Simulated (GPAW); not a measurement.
# SiO2 (Stishovite): convergence and level of theory in optics, part 2 of 2

How far do the settings move the optical read-outs of SiO2 (Stishovite)?

GPAW 26.7.0; DFT, PBE, plane-wave PAW (GPAW data sets), scalar-relativistic, RPA, optical limit.

So far. Step 6 (ALDA kernel): ε∞ goes from 3.26 to 3.31, at about the same cost with the bands' step included (this step alone took 38 s, against 33 s). Step 6 (ALDA kernel): The Im ε, E ∥ x (base run) has a distinct peak at 12.3 eV. 

### Step 7. ALDA kernel with scissors of 0.5 eV (continued)

Level of this step: DFT, PBE, plane-wave PAW (GPAW data sets), scalar-relativistic, linear-response TDDFT with the ALDA kernel, optical limit (GPAW).

The runs together, line E ∥ x. The Im ε, E ∥ x by photon energy; read off at these points:

| photon energy (eV) | base run | ALDA kernel with scissors of 0.5 eV |
| --- | --- | --- |
| 0.00 | 0 | 0 |
| 0.50 | 0.00150 | 0.00135 |
| 1.00 | 0.00303 | 0.00272 |
| 1.50 | 0.00464 | 0.00416 |
| 2.00 | 0.00637 | 0.00569 |
| 2.50 | 0.00829 | 0.00737 |
| 3.00 | 0.0105 | 0.00925 |
| 3.50 | 0.0130 | 0.0114 |
| 4.00 | 0.0162 | 0.0140 |
| 4.50 | 0.0202 | 0.0171 |
| 5.00 | 0.0259 | 0.0212 |
| 5.50 | 0.0349 | 0.0268 |
| 6.00 | 0.0599 | 0.0360 |
| 6.50 | 0.190 | 0.0612 |
| 7.00 | 0.425 | 0.191 |
| 7.50 | 0.710 | 0.430 |
| 8.00 | 0.677 | 0.702 |
| 8.50 | 0.843 | 0.686 |
| 9.00 | 1.16 | 0.861 |
| 9.50 | 1.98 | 1.20 |
| 10.00 | 2.28 | 2.00 |
| 10.50 | 2.64 | 2.24 |
| 11.00 | 2.14 | 2.48 |
| 11.50 | 2.72 | 2.11 |
| 12.00 | 3.97 | 2.78 |
| 12.34 | 4.50 | 3.51 |
| 12.50 | 4.23 | 4.12 |
| 12.83 | 4.29 | 4.63 |
| 13.00 | 3.93 | 4.34 |
| 13.50 | 4.14 | 4.05 |

ε∞ goes from 3.26 to 3.23, at about the same cost with the bands' step included (this step alone took 38 s, against 33 s). Kernel and scissors change together here, so their effects are mixed.

### Step 8. ALDA kernel with scissors of 1 eV

df.py

```python
from gpaw.response.df import DielectricFunction

df = DielectricFunction('full.gpw', frequencies={'type': 'nonlinear', 'domega0': 0.03, 'omega2': 8},
                        ecut=70,
                        eta=0.12,
                        nbands=43,
                        eshift=1,
                        txt='df.txt')
for direction in ['x', 'z']:
    df.get_dielectric_function(xc='ALDA', direction=direction, filename=f'df_{direction}.csv')
```

Started as:

```bash
> OMP_NUM_THREADS=1 python df.py
```

The log of the run:

```text
Using integrator: PointIntegrator
NonLinearFrequencyDescriptor(from 0.000 to 57.539 eV, 483 points)
Nonperiodic BCs:  [False False False]
Using integrator: PointIntegrator
NonLinearFrequencyDescriptor(from 0.000 to 57.539 eV, 483 points)
Nonperiodic BCs:  [False False False]

Calculating chi0 body with:
    Ground state adapter containing:
    Number of spins: 1
    Number of kpoints: 768
    Number of irreducible kpoints: 147
    Number of completely occupied states: 16
    Number of partially occupied states: 16

    Linear response parametrization:
    q_c: [0.0, 0.0, 0.0]
[...]
Calculating chi0 optical extensions with:
    Ground state adapter containing:
    Number of spins: 1
    Number of kpoints: 768
    Number of irreducible kpoints: 147
    Number of completely occupied states: 16
    Number of partially occupied states: 16

    Linear response parametrization:
    Number of frequency points: 483
    Planewave cutoff: 70.0
    Number of bands: 43
    Number of planewaves: 67
    Broadening (eta): 0.12
Integrating chi0 head and wings.

Symmetries of q_c:
    Direct symmetries (Uq -> q): 8
    Indirect symmetries (TUq -> q): 0
In total 8 allowed symmetries.

147 groups of equivalent kpoints. 80.859375% reduction.

Integral kind: spectral function wings
```

It took 38 s on 1 thread of Arm Neoverse V1, shared host; peak memory 0.57 GiB.

Read-outs, printed or worked out from the files:

```
electronic dielectric constant ε∞, mean over x, y and z (by symmetry where fewer were run) : 3.155
```

The runs together, line E ∥ x. Im ε, E ∥ x against photon energy; read off at these points:

| photon energy (eV) | base run | ALDA kernel with scissors of 1 eV |
| --- | --- | --- |
| 0.000 | 0 | 0 |
| 0.250 | 7.5e-4 | 6.0e-4 |
| 0.500 | 0.00150 | 0.00120 |
| 0.750 | 0.00225 | 0.00180 |
| 1.000 | 0.00303 | 0.00241 |
| 1.250 | 0.00382 | 0.00304 |
| 1.500 | 0.00464 | 0.00368 |
| 1.750 | 0.00549 | 0.00434 |
| 2.000 | 0.00637 | 0.00502 |
| 2.250 | 0.00730 | 0.00573 |
| 2.500 | 0.00829 | 0.00648 |
| 2.750 | 0.00934 | 0.00726 |
| 3.000 | 0.0105 | 0.00808 |
| 3.250 | 0.0117 | 0.00896 |
| 3.500 | 0.0130 | 0.00989 |
| 3.750 | 0.0145 | 0.0109 |
| 4.000 | 0.0162 | 0.0120 |
| 4.250 | 0.0181 | 0.0132 |
| 4.500 | 0.0202 | 0.0145 |
| 4.750 | 0.0228 | 0.0160 |
| 5.000 | 0.0259 | 0.0176 |
| 5.250 | 0.0297 | 0.0195 |
| 5.500 | 0.0349 | 0.0216 |
| 5.750 | 0.0429 | 0.0242 |
| 6.000 | 0.0599 | 0.0273 |
| 6.250 | 0.0932 | 0.0311 |
| 6.500 | 0.190 | 0.0364 |
| 6.750 | 0.292 | 0.0444 |
| 7.000 | 0.425 | 0.0616 |
| 7.250 | 0.565 | 0.0952 |
| 7.500 | 0.710 | 0.193 |
| 7.750 | 0.631 | 0.297 |
| 8.000 | 0.677 | 0.433 |
| 8.250 | 0.759 | 0.574 |
| 8.500 | 0.843 | 0.703 |
| 8.750 | 1.05 | 0.640 |
| 9.000 | 1.16 | 0.688 |
| 9.250 | 1.65 | 0.769 |
| 9.500 | 1.98 | 0.865 |
| 9.750 | 2.17 | 1.06 |
| 10.000 | 2.28 | 1.20 |
| 10.250 | 2.47 | 1.69 |
| 10.500 | 2.64 | 1.99 |
| 10.750 | 2.31 | 2.17 |
| 11.000 | 2.14 | 2.24 |
| 11.250 | 2.47 | 2.38 |
| 11.500 | 2.72 | 2.47 |
| 11.750 | 3.25 | 2.18 |
| 12.000 | 3.97 | 2.11 |
| 12.250 | 4.44 | 2.48 |
| 12.342 | 4.50 | 2.73 |
| 12.500 | 4.23 | 2.77 |
| 12.750 | 4.39 | 3.36 |
| 13.000 | 3.93 | 4.12 |
| 13.250 | 4.01 | 4.58 |
| 13.339 | 4.14 | 4.62 |
| 13.500 | 4.14 | 4.35 |
| 13.750 | 4.17 | 4.50 |

ε∞ goes from 3.26 to 3.15, at about the same cost with the bands' step included (this step alone took 38 s, against 33 s). Kernel and scissors change together here, so their effects are mixed.

### Step 9. Runs side by side

Times include the step that made the bands; memory is that of the last step alone.

Times are for 1 thread of Arm Neoverse V1, shared host. Results by setting:

| no. | run | electronic dielectric constant ε∞, mean over x, y and z (by symmetry where fewer were run) | time | memory (GiB) |
| --- | --- | --- | --- | --- |
| 1 | dielectric function, RPA | 3.260 | 4 min | 0.31 |
| 2 | scissors of 2 eV | 2.986 | 4 min | 0.31 |
| 3 | scissors of 3 eV | 2.874 | 4 min | 0.31 |
| 4 | ALDA kernel | 3.306 | 4.1 min | 0.57 |
| 5 | ALDA kernel with scissors of 0.5 eV | 3.228 | 4.1 min | 0.57 |
| 6 | ALDA kernel with scissors of 1 eV | 3.155 | 4.1 min | 0.57 |

### Step 10. What came out

| Property | Result |
| --- | --- |
| electronic dielectric constant ε∞, mean over x, y and z (by symmetry where fewer were run) (RPA) | 3.26 |

What this shows: ε∞ moves most in “scissors of 3 eV” (-12 %), “scissors of 2 eV” (-8 %) and “ALDA kernel with scissors of 1 eV” (-3 %). On the mesh the gap is 5.66 eV and the least direct gap 5.66 eV. Across the runs of step 9 the electronic dielectric constant ε∞, mean over x, y and z (by symmetry where fewer were run) runs from 2.87 (scissors of 3 eV) to 3.31 (ALDA kernel). In the base spectrum excitons and phonon-assisted transitions are missing; PBE gaps are as a rule too small, which pulls the onset down and ε∞ up. The sum runs over mesh points, so small or evenly spaced maxima can still be ripples of the mesh. In this version of GPAW the matrix elements of the optical limit are incomplete, which can lower ε − 1 by up to a tenth where first-row anions or d states rule, and shift it by more in d metals.

[Machine, clock and banner lines and Python warnings are left out of the logs.]

[Logs are printed without paths, hosts, clocks, repeated set-up lines and the standing remarks that a program may print on its own settings, such as how far it seeks lower states.]

[Hosts, paths, dates, database ids (printed as entryN), source tags and the programs' standing remarks are cut or masked in the printed files.]
